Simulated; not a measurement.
# How well the gap of GaAs (F-43m) can be computed, part 2 of 2

Wanted: the gap of GaAs (F-43m) by functionals, hybrids and G0W0, carried to the basis limit, with what remains uncertain.

Density functionals, hybrids, G0W0, plane waves, PAW. Known limits of the many-body steps: not at the basis limit; mesh may overstate the screening; no spin-orbit coupling; coarse k mesh.

So far. Step 4 (HSE06): The gap stands +0.96 eV against PBE. Step 5 (HSE06+SOC): The gap stands −0.12 eV against HSE06.

In doubt: masses and optical values from hybrid runs of this build are listed as unsure (step 10), which bears on the screening that GW takes from such a start.

## (6) G0W0, 8×8×8 mesh, 188 empty bands, screening to 150 eV, hard PAW files

G0W0 replaces the xc potential by the self-energy, built once from these orbitals. Only a window of levels is corrected, while the sums run over the empty bands that the input names. This step takes hard PAW files.

This step: G0W0 on PBE, plane waves, PAW.

The input, input.yaml:

```yaml
crystal:
  lattice:
    - [0.0, 2.82685, 2.82685]
    - [2.82685, 0.0, 2.82685]
    - [2.82685, 2.82685, 0.0]
  atoms:
    - { symbol: Ga, position: [0.0, 0.0, 0.0] }
    - { symbol: As, position: [0.25, 0.25, 0.25] }
kpoints:
  mp_grid: { grid: [8, 8, 8] }
hamiltonian:
  xc: pbe
  pseudopotentials: { kind: paw, source: dft }
scf:
  occupations: { method: fixed }
gw:
  n_empty_bands: 188
  ecut_chi: 150
  qp_bands: [v2, c2]
  qp_kpoints: band_edges
  screening: { model: contour_deformation }
```

Launch:

```
dft run input.yaml --threads 3 --pin off --max-ram 92160MiB --backend cuda --events-out ev --progress --plain --runs-dir out --devices 1 --max-vram 13GiB
```

Numbers of over 12 decimals in the logs are rounded to 6 here.

The program printed:

```text
GPUs: using 1 of 1 available (devices: 1).
[...]
GPU FFT provider: cuFFT
GPU libraries: cuBLAS 13.8.2, cuFFT 12.4.0, cuSOLVER 12.3.4
Crystal: 2 atoms, lattice volume = 45.179 Å³
Basis set: ecut = 1020 eV, 3383 PW (Γ)
Bands: 22, of which v1, the nominal top of the filled ones, is band 18 counted from 1 (17 counted from 0)
Symmetry: 24 space group operations
[...]
k-points: 29 of 512 (time reversal used)
[...]
2    20     13.4553    -7.8629    -4.5787   -12.4737  0.7357    13.4874    13.4873  root
[...]
28    17      5.3191   -15.4087     2.4000   -12.3720  0.7022     4.6679     4.6823  root
    28    18      5.5121   -14.8382     2.1889   -12.0264  0.7075     4.8717     4.8893  root
    28    19     13.4751    -9.4588    -4.9884   -14.5932  0.7159    13.6223    13.6211  root
    28    20     13.5735    -7.3576    -4.4253   -11.6514  0.7372    13.4429    13.4420  root
[key lines of the parts left out:]
SCF converged after 7 iterations
Free energy (F): -13270.869812 eV
Fermi energy:    8.849345 eV
```

Run time: 76 s. Hardware: 1 × NVIDIA H100 80GB HBM3 (shared by 6 runs) with 3 threads of AMD EPYC 7R13 (Zen 3), shared host; peak memory 1.7 GiB.

This step gave:

* bands summed: 206
* RPA ε∞ on this mesh (eigenvalues): 27.89, 27.89, 27.89
* plane waves in the screening matrix: 169
* G0W0 gap on the mesh: 1.232 eV
* k of the valence top: 0, 0, 0
* k of the conduction bottom: 0, 0, 0
* starting gap on the mesh: 0.5203 eV
* least direct G0W0 gap on the computed points: 1.232 eV

The gap on the mesh goes from 0.52 eV to 1.23 eV, a correction of +0.71 eV. The program marks an edge row as in doubt. Between the two edge states, bare exchange in place of the xc potential would open the gap by 5.24 eV, and correlation takes back 4.53 eV.

## (7) G0W0, 8×8×8 mesh, 405 empty bands, screening to 250 eV, hard PAW files

Bands and screening cutoff are moved together, since each hides the error of the other.

Edit input.yaml of step 6 so:

```diff
@@ -16,4 +16,4 @@
 gw:
-  n_empty_bands: 188
-  ecut_chi: 150
+  n_empty_bands: 405
+  ecut_chi: 250
   qp_bands: [v2, c2]
```

The program printed:

```text
GPUs: using 1 of 1 available (devices: 1).
[...]
GPU FFT provider: cuFFT
GPU libraries: cuBLAS 13.8.2, cuFFT 12.4.0, cuSOLVER 12.3.4
Crystal: 2 atoms, lattice volume = 45.179 Å³
Basis set: ecut = 1020 eV, 3383 PW (Γ)
Bands: 22, of which v1, the nominal top of the filled ones, is band 18 counted from 1 (17 counted from 0)
Symmetry: 24 space group operations
[...]
k-points: 29 of 512 (time reversal used)
[...]
1    20     12.9373    -7.9971    -4.4649   -12.4315  0.7433    12.9069    12.9068  root
[...]
28    17      5.3191   -15.4087     2.3183   -12.3720  0.7023     4.5977     4.6006  root
    28    18      5.5121   -14.8382     2.1094   -12.0264  0.7075     4.8012     4.8099  root
    28    19     13.4751    -9.4588    -5.1019   -14.5932  0.7158    13.5076    13.5076  root
    28    20     13.5735    -7.3576    -4.4883   -11.6514  0.7372    13.3808    13.3789  root
[key lines of the parts left out:]
SCF converged after 7 iterations
Free energy (F): -13270.869812 eV
Fermi energy:    8.849345 eV
```

The job ended after 3 min (1 × NVIDIA H100 80GB HBM3 (shared by 6 runs) with 3 threads; peak memory 2.9 GiB).

Numbers from this step:

```
bands summed                                 : 423
RPA ε∞ on this mesh (eigenvalues)            : 27.90, 27.90, 27.90
plane waves in the screening matrix          : 411
G0W0 gap on the mesh                         : 1.224 eV
k of the valence top                         : 0, 0, 0
k of the conduction bottom                   : 0, 0, 0
starting gap on the mesh                     : 0.5203 eV
least direct G0W0 gap on the computed points : 1.224 eV
```

Against the run with 8×8×8 mesh, 188 empty bands, screening to 150 eV, hard PAW files, the gap moves by −0.008 eV.

## (8) G0W0, 8×8×8 mesh, 759 empty bands, screening to 380 eV, hard PAW files

Edit input.yaml of step 7 so:

```diff
@@ -16,4 +16,4 @@
 gw:
-  n_empty_bands: 405
-  ecut_chi: 250
+  n_empty_bands: 759
+  ecut_chi: 380
   qp_bands: [v2, c2]
```

The program printed:

```text
GPUs: using 1 of 1 available (devices: 1).
[...]
GPU FFT provider: cuFFT
GPU libraries: cuBLAS 13.8.2, cuFFT 12.4.0, cuSOLVER 12.3.4
Crystal: 2 atoms, lattice volume = 45.179 Å³
Basis set: ecut = 1020 eV, 3383 PW (Γ)
Bands: 22, of which v1, the nominal top of the filled ones, is band 18 counted from 1 (17 counted from 0)
Symmetry: 24 space group operations
[...]
k-points: 29 of 512 (time reversal used)
[...]
GPU buffer pool allocated for 110592 grid points (all kernels)
[...]
SCF iter   1: F=—  HF=-13271.020254 eV  |F-HF|=—  |Δ(HF+E_count)|=         —  Δρ=4.72e-2  dr2=5.96e-1  ethr=3.10e-3  ⟨swp⟩=4.9  Hψ=2572  notcnv=0  defer=47
[...]
SCF iter   7: F=-13270.869812 eV  HF=-13270.869812 eV  |F-HF|=4.28e-8  |Δ(HF+E_count)|=   1.42e-7  Δρ=8.43e-6  dr2=4.44e-8  ethr=2.78e-10  ⟨swp⟩=6.9  Hψ=3033  notcnv=0
SCF 1 converged in 7 iterations: F = -13270.869812 eV  dr2 = 4.44e-8
[...]
G₀W₀ screening: q 1/29
[... further progress lines ...]
SCF converged after 7 iterations
Free energy (F): -13270.869812 eV
[...]
Internal energy: -13270.869812 eV  (E = F + TS)
E sigma→0 (E₀):  -13270.869812 eV
Fermi energy:    8.849345 eV
[...]
--- Band table (eV; the first three rows and the last of 29) ---
  k-point 0: bands = [... 14 lower, -3.8776, 8.8493, 8.8493, 8.8493, 9.3696, 12.5898, 12.5898, 12.5898]
  k-point 1: bands = [... 14 lower, -3.6949, 6.8889, 8.6138, 8.6138, 10.4445, 12.9373, 12.9373, 13.0495]
  k-point 2: bands = [... 14 lower, -3.1850, 4.7154, 8.1725, 8.1725, 10.3051, 13.4553, 13.4553, 14.8080]
  k-point 28: bands = [... 14 lower, -1.3198, 2.2265, 5.3191, 5.5121, 13.4751, 13.5735, 14.2676, 14.8995]
[...]
0    17      8.8493   -16.7529     0.7053   -15.3186  0.7522     8.1285     8.1203  root
     0    18      8.8493   -16.7529     0.7053   -15.3186  0.7522     8.1285     8.1203  root
     0    19      9.3696   -12.2139    -3.8330   -16.0179  0.7651     9.3407     9.3406  root
     0    20     12.5898    -7.8645    -4.3736   -12.1849  0.7477    12.5366    12.5365  root
     1    17      8.6138   -16.5357     0.7793   -15.0259  0.7508     7.8913     7.8832  root
     1    18      8.6138   -16.5357     0.7793   -15.0259  0.7508     7.8913     7.8832  root
     1    19     10.4445   -11.1963    -3.8209   -14.9271  0.7598    10.3548    10.3544  root
     1    20     12.9373    -7.9971    -4.4887   -12.4315  0.7430    12.8832    12.8829  root
     2    17      8.1725   -16.3160     0.9604   -14.6115  0.7475     7.4379     7.4283  root
     2    18      8.1725   -16.3160     0.9604   -14.6115  0.7475     7.4379     7.4283  root
     2    19     10.3051    -9.9559    -3.9261   -13.8108  0.7627    10.2340    10.2337  root
     2    20     13.4553    -7.8629    -4.6693   -12.4737  0.7355    13.3970    13.3967  root
     3    17      7.8319   -16.2310     1.1097   -14.3625  0.7446     7.0847     7.0730  root
     3    18      7.8319   -16.2310     1.1097   -14.3625  0.7446     7.0847     7.0730  root
     3    19      9.9787    -9.8952    -3.8376   -13.6470  0.7648     9.8932     9.8928  root
     3    20     13.5453    -7.4830    -4.6455   -12.0559  0.7368    13.4730    13.4727  root
     4    17      7.7095   -16.2108     1.1637   -14.2825  0.7436     6.9572     6.9448  root
     4    18      7.7095   -16.2108     1.1637   -14.2825  0.7436     6.9572     6.9448  root
     4    19      9.8547    -9.9362    -3.8028   -13.6476  0.7653     9.7637     9.7633  root
     4    20     13.4952    -7.3425    -4.6035   -11.8669  0.7389    13.4164    13.4161  root
     5    17      8.1933   -16.1672     0.9200   -14.5146  0.7478     7.4683     7.4607  root
     5    18      8.1933   -16.1672     0.9200   -14.5146  0.7478     7.4683     7.4607  root
     5    19     11.2061   -11.7444    -3.9894   -15.6414  0.7519    11.1141    11.1137  root
     5    20     11.9546    -7.6209    -4.1429   -11.6397  0.7584    11.8313    11.8305  root
[...]
23    17      5.6284   -15.5070     2.0059   -12.7718  0.7103     4.9010     4.8991  root
    23    18      6.9150   -15.6734     1.4653   -13.4406  0.7345     6.1574     6.1475  root
    23    19     11.8817    -9.5128    -4.3903   -13.8356  0.7481    11.8145    11.8142  root
    23    20     13.0239    -6.8339    -4.4206   -11.0920  0.7472    12.8626    12.8613  root
    28    17      5.3191   -15.4087     2.2809   -12.3720  0.7023     4.5686     4.5632  root
    28    18      5.5121   -14.8382     2.0738   -12.0264  0.7076     4.7740     4.7742  root
    28    19     13.4751    -9.4588    -5.1484   -14.5932  0.7155    13.4611    13.4611  root
    28    20     13.5735    -7.3576    -4.5179   -11.6514  0.7376    13.3517    13.3494  root
```

It took 8.8 min on 1 × NVIDIA H100 80GB HBM3 (shared by 6 runs) with 3 threads; peak memory 6.1 GiB; 11 min of CPU time.

Numbers from this step:

```
bands summed                                 : 777
RPA ε∞ on this mesh (eigenvalues)            : 27.90, 27.90, 27.90
plane waves in the screening matrix          : 749
q-points in the mesh                         : 512
G0W0 gap on the mesh                         : 1.220 eV
k of the valence top                         : 0, 0, 0
k of the conduction bottom                   : 0, 0, 0
starting gap on the mesh                     : 0.5203 eV
Z at the valence top                         : 0.7522
Z at the conduction bottom                   : 0.7651
least direct G0W0 gap on the computed points : 1.220 eV
```

Against the run with 8×8×8 mesh, 405 empty bands, screening to 250 eV, hard PAW files, the gap moves by −0.003 eV.

Limits: finite bands, cutoff and mesh; mesh may overstate the screening; no spin-orbit coupling; coarse k mesh. v1 is the top filled band, c1 the lowest empty one. The levels before and after the correction (eV, zero at the valence-band top of each column):

```
           conduction bottom  valence top
Kohn-Sham               0.52         0.00
     G0W0               1.22         0.00
```

```
             level  occupation  energy (eV)
Kohn-Sham  Γ v2-v1           2        0.000
Kohn-Sham     Γ c1           0        0.520
Kohn-Sham     Γ c2           0        3.740
     G0W0  Γ v2-v1           2        0.000
     G0W0     Γ c1           0        1.220
     G0W0     Γ c2           0        4.416
```

How the two edges are built up, in eV (the quasiparticle level is the starting level plus Σx plus Σc less Vxc):

```
      run               edge  start      Σx     Σc     Vxc     Z    QP
206 bands        valence top   8.85  -16.75   0.93  -15.32  0.75  8.35
206 bands  conduction bottom   9.37  -12.21  -3.59  -16.02  0.77  9.58
423 bands        valence top   8.85  -16.75   0.77  -15.32  0.75  8.19
423 bands  conduction bottom   9.37  -12.21  -3.76  -16.02  0.77  9.41
777 bands        valence top   8.85  -16.75   0.71  -15.32  0.75  8.12
777 bands  conduction bottom   9.37  -12.21  -3.83  -16.02  0.77  9.34
```

## (9) G0W0@PBE, 10×10×10 mesh, 188 empty bands, screening to 150 eV, hard PAW files

Only the mesh changes. It samples the long-range screening, which converges on its own terms. Bands and cutoff differ from the step before, so it is read against an earlier run that matches them.

Edit input.yaml of step 8 so:

```diff
@@ -9,3 +9,3 @@
 kpoints:
-  mp_grid: { grid: [8, 8, 8] }
+  mp_grid: { grid: [10, 10, 10] }
 hamiltonian:
@@ -16,4 +16,4 @@
 gw:
-  n_empty_bands: 759
-  ecut_chi: 380
+  n_empty_bands: 188
+  ecut_chi: 150
   qp_bands: [v2, c2]
```

The program printed:

```text
GPUs: using 1 of 1 available (devices: 1).
[...]
GPU FFT provider: cuFFT
GPU libraries: cuBLAS 13.8.2, cuFFT 12.4.0, cuSOLVER 12.3.4
Crystal: 2 atoms, lattice volume = 45.179 Å³
Basis set: ecut = 1020 eV, 3383 PW (Γ)
Bands: 22, of which v1, the nominal top of the filled ones, is band 18 counted from 1 (17 counted from 0)
Symmetry: 24 space group operations
[...]
k-points: 47 of 1000 (time reversal used)
[...]
1    20     12.8248    -7.9787    -4.3420   -12.3644  0.7498    12.8685    12.8684  root
[...]
46    17      5.3894   -15.4127     2.3091   -12.4220  0.7075     4.7285     4.7078  root
    46    18      5.5636   -14.8827     2.1168   -12.0956  0.7124     4.9116     4.8933  root
    46    19     12.7711    -7.3526    -4.3281   -11.6039  0.7500    12.6946    12.6942  root
    46    20     12.8944    -8.8037    -4.6125   -13.4992  0.7357    12.9778    12.9774  root
[key lines of the parts left out:]
SCF converged after 7 iterations
Free energy (F): -13270.873550 eV
Fermi energy:    8.847553 eV
```

Wall time 5.5 min (1 × NVIDIA H100 80GB HBM3 (shared by 6 runs) with 3 threads); peak memory 2.3 GiB; 10 min of CPU time.

This step gave:

```yaml
bands_summed: 206
rpa_eps_infinity_on_this_mesh_eigenvalues: 20.15, 20.15, 20.15
plane_waves_in_the_screening_matrix: 169
g0w0_gap_on_the_mesh: 1.333 eV
k_of_the_valence_top: 0, 0, 0
k_of_the_conduction_bottom: 0, 0, 0
starting_gap_on_the_mesh: 0.5208 eV
least_direct_g0w0_gap_on_the_computed_points: 1.333 eV
```

Against the run with 8×8×8 mesh, 188 empty bands, screening to 150 eV, hard PAW files, the gap moves by +0.10 eV.

## (10) G0W0@HSE06, 8×8×8 mesh, 405 empty bands, screening to 250 eV, hard PAW files

The same correction from a different start measures what one shot leaves open. Bands and cutoff differ from the step before, so it is read against an earlier run that matches them.

This step: G0W0 on HSE06, plane waves, PAW.

input.yaml, the sections that differ from step 9:

```yaml
kpoints:
  mp_grid: { grid: [8, 8, 8] }
hamiltonian:
  xc: hse06
  pseudopotentials: { kind: paw, source: dft }
gw:
  n_empty_bands: 405
  ecut_chi: 250
  qp_bands: [v2, c2]
  qp_kpoints: band_edges
  screening: { model: contour_deformation }
# crystal, scf: as in step 9
```

The program printed:

```text
GPUs: using 1 of 1 available (devices: 1).
[...]
GPU FFT provider: cuFFT
GPU libraries: cuBLAS 13.8.2, cuFFT 12.4.0, cuSOLVER 12.3.4
Crystal: 2 atoms, lattice volume = 45.179 Å³
Basis set: ecut = 1020 eV, 3383 PW (Γ)
Bands: 22, of which v1, the nominal top of the filled ones, is band 18 counted from 1 (17 counted from 0)
Symmetry: 24 space group operations
[...]
k-points: 29 of 512 (time reversal used)
[...]
1    19     10.8514   -10.6562    -3.8468   -14.3321  0.8007    10.6807    10.6803  root
     1    20     13.3491    -7.7311    -4.2634   -11.7941  0.7864    13.1492    13.1486  root
[...]
28    17      4.5951   -15.3470     2.0349   -13.0055  0.7494     4.2863     4.2885  root
    28    18      4.8351   -14.8784     1.8534   -12.6993  0.7564     4.5070     4.5095  root
    28    19     13.8902    -6.9935    -4.2775   -10.9555  0.7823    13.5765    13.5747  root
    28    20     14.0743    -9.1150    -4.8399   -13.7269  0.7614    13.8474    13.8463  root
[key lines of the parts left out:]
Free energy (F): -13272.650865 eV
Fermi energy:    8.440869 eV
```

The job ended after 8.7 min (1 × NVIDIA H100 80GB HBM3 (shared by 6 runs) with 3 threads; peak memory 12 GiB; 16 min of CPU time).

Numbers from this step:

```
bands summed                                 : 423
RPA ε∞ on this mesh (eigenvalues)            : 10.23, 10.23, 10.23
plane waves in the screening matrix          : 411
G0W0 gap on the mesh                         : 1.688 eV
k of the valence top                         : 0, 0, 0
k of the conduction bottom                   : 0, 0, 0
starting gap on the mesh                     : 1.418 eV
least direct G0W0 gap on the computed points : 1.688 eV
```

Against the run with 8×8×8 mesh, 405 empty bands, screening to 250 eV, hard PAW files on PBE, the gap moves by +0.46 eV, while the start moved by +0.90 eV.

## (11) The ladder

Times are wall times on 1 × NVIDIA H100 80GB HBM3 (shared by 6 runs) with 3 threads of AMD EPYC 7R13 (Zen 3), shared host, good to a factor of about two. G0W0 rows are gaps on the mesh, lowered by the amount that the mesh misses the start's edges, a rough step that assumes the same correction there.

```
                                         level  gap (eV)  least direct gap (eV)     time
                                           PBE      0.52                   0.52     11 s
                                       PBE+SOC      0.41                   0.41    9.3 s
                                         HSE06      1.47                   1.47     21 s
                                     HSE06+SOC      1.36                   1.36     28 s
          G0W0@PBE (188 empty bands, hard PAW)      1.23                      -     76 s
          G0W0@PBE (405 empty bands, hard PAW)      1.22                      -    3 min
          G0W0@PBE (759 empty bands, hard PAW)      1.22                      -  8.8 min
G0W0@PBE (188 empty bands, 10×10×10, hard PAW)      1.33                      -  5.5 min
        G0W0@HSE06 (405 empty bands, hard PAW)      1.69                      -  8.7 min
```

## (12) Adding up the best estimate

```
                                                                   term      eV  running total (eV)
                                             G0W0 on the mesh, top rung   1.220               1.220
to the limit, by a line in one over the bands through the two top rungs  −0.004               1.216
                                   shift on 10×10×10 less that on 8×8×8  +0.100               1.317
                                            spin-orbit change, from PBE  −0.108               1.209
```

Changes that are not added in, each against a run with equal bands and cutoff:

```
     change     eV
start HSE06  +0.46
```

## (13) What came out

| Property | Result |
| --- | --- |
| PBE gap | 0.52 eV, direct |
| HSE06 | 1.47 eV |
| G0W0, top rung on the mesh | 1.22 eV |
| best estimate, G0W0@PBE with spin-orbit change | 1.21 eV |
| GW settings of the top rung | 8×8×8 mesh, 759 empty bands, screening to 380 eV, hard PAW files |
| known limits | one-shot GW, static lattice; mesh may overstate the screening; coarse k mesh |

The best estimate for G0W0@PBE is 1.21 eV, direct on the mesh, against 0.41 eV at the start (both with spin-orbit coupling). The pair of rungs below gives a limit −0.0001 eV away. Of the changes left open the largest, +0.46 eV, comes from starting at HSE06. Among the functionals HSE06 comes nearest: +0.16 eV from the estimate without its spin-orbit term (1.32 eV). All runs took 28 min, 96 % of it in G0W0. Against experiment, by the best estimate: the direct gap of 1.21 eV lies −0.30 eV from the measured 1.51 eV (exciton, 77 K, 2020); the direct gap of 1.21 eV lies −0.20 eV from the measured 1.412 ± 0.01 eV (direct, 300 K, 2008); the direct gap of 1.21 eV lies −0.21 eV from the measured 1.42 eV (direct, 300 K, 2004); the direct gap of 1.21 eV lies −0.21 eV from the measured 1.418 ± 0.005 eV (direct, 300 K, 2008). An exciton line or allowed optical edge lies below the quasiparticle gap by the binding energy; a forbidden edge can push the onset above it. The calculation has static nuclei and no excitons; a measured gap holds zero-point and thermal motion, which mostly lowers it. The 8×8×8 mesh is coarse for this cell (its supercell is 32 Å along the shortest edge). The RPA ε∞ on it, from the PBE start, is 27.90; such meshes misread the long-range screening, most where the gap is narrow. The RPA ε∞ on this mesh reaches over 25; with a narrow direct gap a coarse mesh can overstate it, and the correction is then too small.

[Paths, hosts, dates, memory and timing lines, banners, echoed tables and standing remarks are left out of the program output.]

[Logs are printed without paths, hosts, clocks, repeated set-up lines and the standing remarks that a program may print on its own settings, such as how far it seeks lower states.]

[Runs of the session that timed out or met a known fault of the program may be left out.]

[Cells called generated may have been cut or substituted from an entry of the Crystallography Open Database or the Materials Project.]

[Hosts, paths, dates, database ids (printed as entryN), source tags and the programs' standing remarks are cut or masked in the printed files.]

[A measured exciton line marks the direct gap, and lies below it by the binding energy; an indirect gap isn't to be set against it.]
